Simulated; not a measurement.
# V_Na in Na2MoO4 (Fd-3m), charge −1, part 2 of 2

How does the lattice of Na2MoO4 (Fd-3m) respond to V_Na at charge −1, and which states lie at the filling edge? The model is a cell of 56 host atoms with 1 Na taken out.

Plane-wave PAW DFT, PBEsol; relaxation and single points of a defect supercell at fixed charge in a uniform background.

So far: Starting point; Relaxation, PBEsol.

## 3. Single point

Level of this step: plane-wave PAW DFT, PBEsol; single point of a charged defect supercell on the structure relaxed with PBEsol.

Defect states can disperse in a cell of this size, so the energy is taken again at a 2×2×2 shifted mesh, on the relaxed structure. This run also reports how far each state near the gap is spread.

The sampling is now a 2×2×2 shifted mesh.

Contents of qm1.point/input.yaml:

```yaml
crystal:
  checkpoint: "../qm1.relax.run"
  host: checkpoint
total_charge: -1
basis:
  ecutwfc: 420
  xc_grid: 2
hamiltonian:
  xc: pbesol
kpoints:
  mp_grid: { grid: [2, 2, 2], shift: [0.5, 0.5, 0.5] }
scf:
  occupations: { method: fermi_dirac, width: 0.01 }
  max_iter: 100
output:
  forces: true
  eigenvalues: true
  charged_corrections:
    epsilon: 2.94
    static_epsilon: 6.43
    defect_position: [0.375, 0.625, 0.875]
  eigenstates: { localisation: true }
  populations: true
  band_densities: [{ bands: [v1, v1] }, { bands: [c1, c1] }]
  write_density: true
  write_potential: true
  volumetric_format: npy
  elf: true
checkpoint:
  read: "../qm1.relax.run"
  write: "../qm1.point.run"
  compress: false
  write_wavefunctions: false
  write_every: 100000
```

Launch:

```
> dft run input.yaml --threads 4 --pin off --max-ram 7536MiB --backend cpu --events-out ev --progress --plain --runs-dir out
```

Numbers of over 12 decimals in the logs are rounded to 6 here.

Log:

```text
[...]
crystal.checkpoint: the structure is that of <dir>, a `relax` run, at its step 5: its result, under pbesol at a charge of -1 e; 55 atoms read, 0 with a starting moment; crystal.structure_sha256 for this input is
[...]
Crystal: 55 atoms, lattice volume = 750.032 Å³
Basis set: ecut = 420 eV, 14771 PW (Γ), exchange–correlation on 128×128×128 points (8 copies of the dense FFT grid, shifted against one another)
Bands: 275, of which v1, the nominal top of the filled ones, is band 220 counted from 1 (219 counted from 0)
Symmetry: 1 space group operations
[...]
k-points: 4 of 8 (time reversal used)
[...]
Stability of the state it starts from, as read at its close in the unpolarized treatment: not read negative (Ritz values of 1 − χ₀K, real part plus size of imaginary part, from 0.88 to 1.2, by its mixing steps under no symmetry)
[...]
iter 1 solved again at ethr=8.97e-8 eV; its pass at ethr=3.10e-3 eV (dr2=3.95e-4 eV) is discarded
[...]
SCF iter   5: F=-79290.657073 eV  HF=-79290.657073 eV  |F-HF|=1.01e-8  |Δ(HF+E_count)|=   2.02e-8  Δρ=2.20e-6  dr2=3.85e-8  ethr=2.27e-11  ⟨swp⟩=6.0  Hψ=6198  notcnv=0
SCF 1 converged in 5 iterations: F = -79290.657073 eV  dr2 = 3.85e-8
[...]
SCF converged after 5 iterations
Free energy (F): -79290.657073 eV
[...]
Internal energy: -79290.657073 eV  (E = F + TS)
E sigma→0 (E₀):  -79290.657073 eV
Fermi energy:    6.196386 eV
[...]
--- Forces (eV/Å), atoms counted from 1 ---
  atom   1  Na     0.00056094     0.00065803     0.00043625
  atom   2  Na     0.00242247    -0.00104894     0.00237647
  [... 3 atoms left out ...]
  atom   6  Na     0.00240483    -0.00228418     0.00109783
  atom   7  Na    -0.00182517     0.00274764    -0.00056355
  [... 2 atoms left out ...]
  atom  10  Na     0.00159834    -0.00324359     0.00188346
  [... 13 atoms left out ...]
  atom  24  O     -0.00186600     0.00299717    -0.00211525
  [... 4 atoms left out ...]
  atom  29  O      0.00366483    -0.00379331     0.00172966
  [... 3 atoms left out ...]
  atom  33  O      0.00181487    -0.00284864     0.00272627
  [... 9 atoms left out ...]
  atom  43  O     -0.00131102     0.00276687    -0.00336224
  [... 5 atoms left out ...]
  atom  49  O      0.00253451    -0.00343553     0.00232202
  [... 3 atoms left out ...]
  atom  53  O     -0.00326701     0.00378880    -0.00260793
  [... 2 atoms left out ...]
  max |Σ_I F_I| component: 2.15e-5 eV/Å
--- Charged-cell corrections in eV (Makov–Payne, q = -1.000 e, ε = 2.940 of the electrons, 6.430 with the ions) ---
[...]
E_corr1          = +0.764750  (monopole, q²α_M/2εL)
  F Makov-Payne    = n/a  (the rows are of the electrons' constant alone; dft place-levels tells what screens the charge)
[...]
--- Band table (eV) ---
[...]
[... further k-points left out ...]
--- Löwdin populations: 55 sites ---
  site symbol       q [e]
     0     Na      8.2596
     1     Na      8.2569
  [... 3 atoms left out ...]
     5     Na      8.2569
     6     Na      8.2569
  [... 2 atoms left out ...]
     9     Na      8.2569
  [... 13 atoms left out ...]
    23      O      6.6453
  [... 4 atoms left out ...]
    28      O      6.6451
  [... 3 atoms left out ...]
    32      O      6.6453
  [... 9 atoms left out ...]
    42      O      6.6453
  [... 5 atoms left out ...]
    48      O      6.6452
  [... 3 atoms left out ...]
    52      O      6.6451
  [... 2 atoms left out ...]
  spilling = 0.004808 (of n_electrons = 440.000000)
--- Band densities, each state counted as filled ---
  window                                       electrons  max residual (eV)  cut levels
  bands: [v1, v1]                               2.000000             3.1e-9           1
  bands: [c1, c1]                               2.000000             1.6e-5           1
```

Run time: 51 s. Hardware: 4 threads of Arm Neoverse V1, shared host; peak memory 3.7 GiB; 3.4 min of CPU time.

Under PBEsol at a 2×2×2 shifted mesh the largest force component on this structure is 0.01 eV/Å.

States next to the filling edge at the first k-point, on the run's own zero (eigenstates.tsv). The participation number counts the atoms that a state is spread over, of 55; bands count from 0.

| spin | band | energy (eV) | occupation | participation | largest share on | share |
| --- | --- | --- | --- | --- | --- | --- |
| both | 214 | 3.873 | 2.00 | 20.3 | O37 | 0.10 |
| both | 215 | 3.902 | 2.00 | 17.3 | O49 | 0.11 |
| both | 216 | 3.903 | 2.00 | 25.7 | O33 | 0.07 |
| both | 217 | 3.917 | 2.00 | 31.2 | O24 | 0.05 |
| both | 218 | 3.951 | 2.00 | 17.5 | O24 | 0.13 |
| both | 219 | 3.954 | 2.00 | 19.2 | O36 | 0.08 |
| both | 220 | 8.438 | 0.00 | 8.7 | Mo22 | 0.22 |
| both | 221 | 8.447 | 0.00 | 9.4 | Mo22 | 0.22 |
| both | 222 | 8.493 | 0.00 | 18.5 | Mo16 | 0.12 |
| both | 223 | 8.494 | 0.00 | 16.7 | Mo18 | 0.14 |
| both | 224 | 8.515 | 0.00 | 16.7 | Mo17 | 0.10 |

Under PBEsol at the first k-point of a 2×2×2 shifted mesh, the highest filled state is spread over 19 of 55 atoms, and the lowest empty one, 4.48 eV above it, is spread over 9 of 55 atoms.

Löwdin populations of the atoms near the centre, and their excess over far atoms of the same element, which can also hold differences between inequivalent host sites (the log counts sites from 0):

| atom | distance from the centre (Å) | electrons | excess |
| --- | --- | --- | --- |
| O29 | 2.51 | 6.645 | -0.069 |
| O24 | 2.51 | 6.645 | -0.069 |
| O43 | 2.52 | 6.645 | -0.069 |
| O33 | 2.52 | 6.645 | -0.069 |
| O49 | 2.52 | 6.645 | -0.069 |
| O53 | 2.52 | 6.645 | -0.069 |
| Na2 | 3.08 | 8.257 | -0.004 |
| Na7 | 3.08 | 8.257 | -0.004 |

Smooth density of the highest filled band in the ac plane at fractional y = 0.625, through the centre, with atoms of Na and O within 0.45 Å of it.

Values in units of 1e-2 Å⁻³, 13 rows by 16 columns, each cell a mean:
```
1.0 2.2 2.9 0.5 0.1 0.0 0.0 0.0 0.1 0.2 0.6 0.9 0.2 0.0 0.0 0.1
3.4 8.7 4.1 0.7 0.1 0.0 0.0 0.0 0.3 2.8 6.8 6.5 0.7 0.1 0.0 0.3
0.6 0.8 0.2 0.1 0.0 0.0 0.0 0.0 0.2 1.6 2.3 1.1 0.3 0.0 0.0 0.1
0.0 0.0 0.0 0.0 0.0 0.2 0.5 0.3 0.1 0.1 0.1 0.1 0.1 0.5 1.0 0.2
0.0 0.0 0.0 0.0 0.1 0.8 5.6 2.0 0.2 0.0 0.0 0.0 0.2 1.9 3.2 0.4
0.0 0.0 0.0 0.0 0.2 3.5 8.4 1.1 0.1 0.0 0.0 0.0 0.2 1.0 0.7 0.1
0.0 0.0 0.1 0.1 0.1 0.7 1.2 0.3 0.0 0.1 0.2 0.1 0.0 0.1 0.1 0.0
0.1 0.6 2.4 1.1 0.1 0.0 0.1 0.0 0.4 2.1 1.9 0.5 0.1 0.0 0.0 0.0
0.2 1.4 2.0 0.8 0.1 0.0 0.1 0.0 0.4 2.5 0.8 0.2 0.0 0.0 0.0 0.0
0.0 0.1 0.1 0.0 0.2 1.1 1.2 0.2 0.1 0.1 0.0 0.0 0.0 0.0 0.1 0.0
0.0 0.0 0.0 0.1 0.5 5.5 6.9 0.6 0.0 0.0 0.0 0.0 0.0 0.3 1.3 0.4
0.0 0.0 0.0 0.1 0.9 5.4 2.1 0.1 0.0 0.0 0.0 0.0 0.1 1.9 3.1 0.4
0.0 0.1 0.1 0.1 0.2 0.5 0.3 0.0 0.0 0.0 0.0 0.0 0.1 0.6 0.8 0.1
```
Columns run along a (9.1 Å), rows up along c (9.1 Å). Atoms in or near the plane, at fractional coordinates: Na at (0.14, 0.64), Na at (0.61, 0.12), Na at (0.88, 0.38), O at (0.39, 0.60), O at (0.88, 0.12), O at (0.10, 0.89), O at (0.62, 0.38), O at (0.13, 0.37), O at (0.65, 0.86), O at (0.36, 0.15), O at (0.87, 0.63).

Smooth density of the lowest empty band in the ac plane at fractional y = 0.625, through the centre, with atoms of Na and O within 0.45 Å of it.

Ten steps, logarithmic in the rise over the least value, from '_' (0.00 × 1e-3 Å⁻³) to '@' (7.08 × 1e-3 Å⁻³), each cell a mean:
```
**--==++==::....__________....::======::..__::==**
::**%%@@##==::____________::--==**##++--......::--
==@@@@@@##==::__________..--**%%%%@@**::..........
++%%%%**++--..__________..==##@@@@%%++::........::
==++++--::..____________..--++####====++==::....::
--==--::....____............::--::--**##++::__..::
----::..........::--==--......__..==**##++::--==--
==--::==::....::==**##++::..______::++====**####++
==::==++==..::--++%%@@##--________....::##@@%%##++
--::::==--::--==##@@@@**::....________--##@@**++==
--::::::::----++##@@%%--==++--..______::++++==::--
::----====----==++++--==####++::__....::------::::
::--==++++==::::::..::++####==--==----::::::::::::
::::==####==..__......--==--==%%%%**==::..----..::
--==**%%%%==__............::**@@%%**--::::++**--::
--++%%@@##::--::......____--##%%**--::::..==++--::
--==****==++**++::......::--++**++--::::::..::::::
::::::::==####**::----------======--::::::::----::
..____..==****==++####++==------------::::--====--
..____....::::--%%@@%%++==--::--::::------==####==
....________..**@@@@**==--::--++==::--==**##@@%%==
--::..______::++%%%%++::::..::++==::--++##%%%%##::
**==..______..--++++--::......::::::--==++++==--**
##++............::::....____..::--------::....++##
```
Columns run along a (9.1 Å), rows up along c (9.1 Å). Atoms in or near the plane, at fractional coordinates: Na at (0.14, 0.64), Na at (0.61, 0.12), Na at (0.88, 0.38), O at (0.39, 0.60), O at (0.88, 0.12), O at (0.10, 0.89), O at (0.62, 0.38), O at (0.13, 0.37), O at (0.65, 0.86), O at (0.36, 0.15), O at (0.87, 0.63).

Electrostatic potential energy in the ac plane at fractional y = 0.625, through the centre, with atoms of Na and O within 0.45 Å of it. With pseudopotentials it is smooth inside the atoms' cores, unlike the true potential.

Ten even steps from '_' (-43 eV) to '@' (12 eV), each cell a mean:
```
%%%%##%%@@@@@@@@@@@@@@@@@@@@@@@@@@@@@@@@@@@@@@%%%%
%%==..::##@@@@@@@@@@@@@@@@@@@@##++##@@@@@@@@@@@@%%
%%--__..**@@@@@@@@@@@@@@@@@@%%--__::##@@@@@@@@@@@@
@@**--==%%@@@@@@@@@@@@@@@@@@%%::__::##@@@@@@@@@@@@
@@@@%%%%@@@@@@@@@@@@@@@@@@@@@@**==++%%%%%%@@@@@@@@
@@@@@@@@@@@@@@@@@@@@@@@@@@@@@@@@%%%%%%%%%%@@@@@@@@
@@@@%%####%%@@@@@@@@@@@@@@@@@@@@@@%%%%%%%%##%%@@@@
@@%%==..::##@@@@@@####@@@@@@@@@@@@@@%%%%**::::**@@
@@##..____**%%@@**::::**@@@@@@@@@@@@@@@@==____==@@
@@%%==..::##@@@@==____==%%@@@@@@@@@@@@@@**::::**@@
@@%%%%####%%@@@@##----**%%%%%%@@@@@@@@@@@@%%%%@@@@
@@@@@@@@@@@@@@@@@@%%%%%%%%%%%%@@@@@@@@@@@@@@@@@@@@
@@@@@@@@@@@@@@@@@@@@@@%%%%%%%%%%@@@@@@@@%%%%%%%%@@
@@@@**==++@@@@@@@@@@@@%%%%%%++::==%%@@%%##--::++%%
@@%%::__..##@@@@@@@@@@@@@@%%::__..**@@%%==____::%%
@@%%--..::##%%%%@@@@@@@@@@@@==::--##@@%%++..__==%%
@@@@##++**%%%%%%%%@@@@@@@@@@%%##%%@@@@@@%%****##@@
@@@@@@@@%%%%##%%%%@@@@@@@@@@@@@@@@@@@@@@@@%%%%@@@@
@@@@@@@@%%%%%%%%**++##@@@@@@%%%%%%@@@@@@@@@@@@@@@@
@@@@@@@@@@%%%%**..__==%%@@%%**==++%%@@@@%%++==##@@
@@@@@@@@@@@@@@**..__--%%@@##::____**%%@@**..__--%%
@@@@@@@@@@@@@@%%++==##@@@@##::____**%%@@**::__--%%
%%%%@@@@@@@@@@@@@@@@@@@@@@%%**==++%%@@@@@@**++##%%
##%%@@@@@@@@@@@@@@@@@@@@@@@@%%%%%%@@@@@@@@@@@@%%%%
```
Columns run along a (9.1 Å; values clipped at the 3rd and 97th percentile), rows up along c (9.1 Å). Atoms in or near the plane, at fractional coordinates: Na at (0.14, 0.64), Na at (0.61, 0.12), Na at (0.88, 0.38), O at (0.39, 0.60), O at (0.88, 0.12), O at (0.10, 0.89), O at (0.62, 0.38), O at (0.13, 0.37), O at (0.65, 0.86), O at (0.36, 0.15), O at (0.87, 0.63).

From the caveats of place-levels on the PBEsol run of this state at a 2×2×2 shifted mesh, each cut to its opening words:

- charge −1: it parts from the run at its places by a charge that spreads by about 3.4 Å along one vector (1.6 Å or more is wide), by its potential at epsilon 2.94, taken [...]

## 4. Summary of results

| Property | Result |
| --- | --- |
| charge | −1 |
| total moment | none, the run has no spin polarisation |
| energy gained in the first finished relaxation of this state as set up | 1.94 eV, from the randomly displaced start |
| largest displacement from the ideal sites | 0.14 Å |
| atoms nearest to the centre | O 2.51, O 2.51, O 2.52, O 2.52, O 2.52, O 2.52 Å |
| highest filled state at the first k-point | spread over 19 of 55 atoms |
| lowest empty state at the first k-point | 4.48 eV above it, spread over 9 of 55 atoms |

What this shows: At charge −1 the cell relaxes by 1.94 eV from its start (a figure that depends in part on that start) in its first finished relaxation; after the last one (PBEsol) atoms stand up to 0.14 Å from the ideal sites; at the first k-point the highest filled state is spread over 19 of 55 atoms and the lowest empty one lies 4.48 eV above it. place-levels (PBEsol) holds charge −1 at 0 μB, and puts (0/−1) at 0.24 eV above the valence top, with a gap of 4.45 eV. The energy fell by 1.939 eV from the randomly displaced start; against the sites as typed, Na7 ends farthest off, by 0.14 Å, once the mean shift is taken out. Against a neutral run at the same places, place-levels reads the difference in charge as wide (3.43 Å where it is widest against the cell, wide from 1.57 Å); the carrier so read can be that of either run. What this leaves open: PBEsol makes the gap too small and tends to spread out bound carriers.

[Logs are printed without paths, hosts, clocks, repeated set-up lines and the standing remarks that a program may print on its own settings, such as how far it seeks lower states.]

[Hosts, paths, dates, database ids (printed as entryN), source tags and the programs' standing remarks are cut or masked in the printed files.]

[A defect's name tells the site on which it was built; relaxed atoms can leave that site.]

[For some hosts the program warned that the k-mesh of the response run may be too coarse for force constants and the static dielectric constant; such warnings are not shown here.]
